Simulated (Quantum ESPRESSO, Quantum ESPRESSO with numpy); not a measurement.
# AgBr: |S| of electrons against n = N_ionised, fitted and tested on a withheld row

The database entry behind the starting cell differs from later determinations by our own check (about 0.6 % short of the room-temperature cell), so it need not match the best structure at ambient conditions.

System: AgBr, 1 Ag and 1 Br in the cell, space group Fm-3m. Cell as run: a = 3.948, b = 3.948, c = 3.948 Å, angles 60.0, 60.0, 60.0°, 2 atoms. From the study “What limits the mobility in AgBr”.

Method: DFT LDA, scalar-relativistic, plane waves, PseudoDojo norm-conserving pseudopotentials (Quantum ESPRESSO 7.5). Settings shared by all rows: cutoff 86 Ry, fixed occupations. The relaxation-time mobilities include in-scattering, computed again from the inputs after a first pass without it. The continuum model cannot tell whether a carrier traps itself on a few atoms, as holes do in many halides and oxides. Two models stand side by side: the polaron model dresses the carrier and counts polar modes alone, while the relaxation-time model keeps the bare mass and adds acoustic and impurity scattering, so their mobilities need not agree. Hellwarth's formula also reads low where kT is well under the phonon energy, by about 3kT/2ħω. These are closed-form models on parabolic, isotropic bands, good for trends.

Parabolic valleys; elastic rates added, polar scattering with in-scattering (Rode's ladder).

Computed values, one withheld:

| n = N_ionised (cm⁻³) | \|S\| of electrons (μV/K) |
| --- | --- |
| 1.000e15 | 879 |
| 1.000e16 | ? |
| 1.000e17 | 488 |
| 1.000e18 | 300 |
| 1.000e19 | 128 |
| 1.000e20 | 34 |

What |S| of electrons should the row at n = N_ionised = 1.000e16 cm⁻³ hold? Fit a suitable law to the other rows.

**Law.** For a non-degenerate semiconductor the Seebeck coefficient moves by (k/e) ln 10 = 198 μV/K for each decade of carriers, a straight line in log10 n. Only rows with |S| over 200 μV/K (a picked bound, near the onset of degeneracy) and past any maximum of |S| are used. In symbols, S = c0 + c1 log10 n, with |S| of electrons in μV/K.

**Fit.** Least squares on 3 rows: the means are 16.6667 for log10 n and 555.667 for the value; the sums about the means are Sxx = 4.66667 and Sxy = -902.333. So c1 = Sxy/Sxx = -193.36 and c0 = 555.667 − c1 × 16.6667 = 3778.29.

| n = N_ionised (cm⁻³) | log10 n | computed | fit | computed − fit |
| --- | --- | --- | --- | --- |
| 1.000e15 | 15 | 879 | 877.9 | 1.1 |
| 1.000e17 | 17 | 488 | 491.2 | -3.2 |
| 1.000e18 | 18 | 300 | 297.8 | 2.2 |

The slope is -193 μV/K a decade, 97 % of the non-degenerate 198.

**Prediction.** At n = N_ionised = 1.000e16 cm⁻³, log10 n = 16, so the law predicts 684.5 μV/K. The computed value is 682 μV/K, 2.5 below the prediction (0.4 % of it). The row lies between fitted rows, so this is an interpolation.

Measured cost of this study's runs, whether or not they are used above (LDA, AgBr, 2 atoms, cutoff 86 Ry), on shared hosts:

| program | run | k-mesh | dense mesh | hardware | runs | wall time |
| --- | --- | --- | --- | --- | --- | --- |
| Quantum ESPRESSO's pw.x | SCF | 6×6×6 | – | 4 MPI ranks of Arm Neoverse V1 | 1 | 4.7 s |
| Quantum ESPRESSO's pw.x | cell relaxation | 10×10×10 | – | 4 MPI ranks of Arm Neoverse V1 | 1 | 86 s |
| Quantum ESPRESSO's pw.x | SCF | 10×10×10 | – | 4 MPI ranks of Arm Neoverse V1 | 1 | 15 s |
| Quantum ESPRESSO's pw.x | states at fixed density | 20×20×20 | 20×20×20 | 4 MPI ranks of Arm Neoverse V1 | 1 | 46 s |
| Quantum ESPRESSO's pw.x | bands at fixed density | – | – | 4 MPI ranks of Arm Neoverse V1 | 8 | 1.8 to 27 s each |
| Quantum ESPRESSO's pw.x | SCF | 8×8×8 | – | 4 MPI ranks of Arm Neoverse V1 | 6 | 9.9 to 20 s each |
| Quantum ESPRESSO's ph.x | phonons by linear response | 10×10×10 | – | 4 MPI ranks of Arm Neoverse V1 | 1 | 6.6 min |
| Quantum ESPRESSO's dynmat.x | zone-centre modes, IR and Raman | 10×10×10 | – | 1 thread of Arm Neoverse V1 | 2 | 0.45 s each |

Each time is that of one step. Some steps read the files of earlier runs, which need not all be listed here.

[Hosts, paths, dates, database ids (printed as entryN), source tags and the programs' standing remarks are cut or masked in the printed files.]
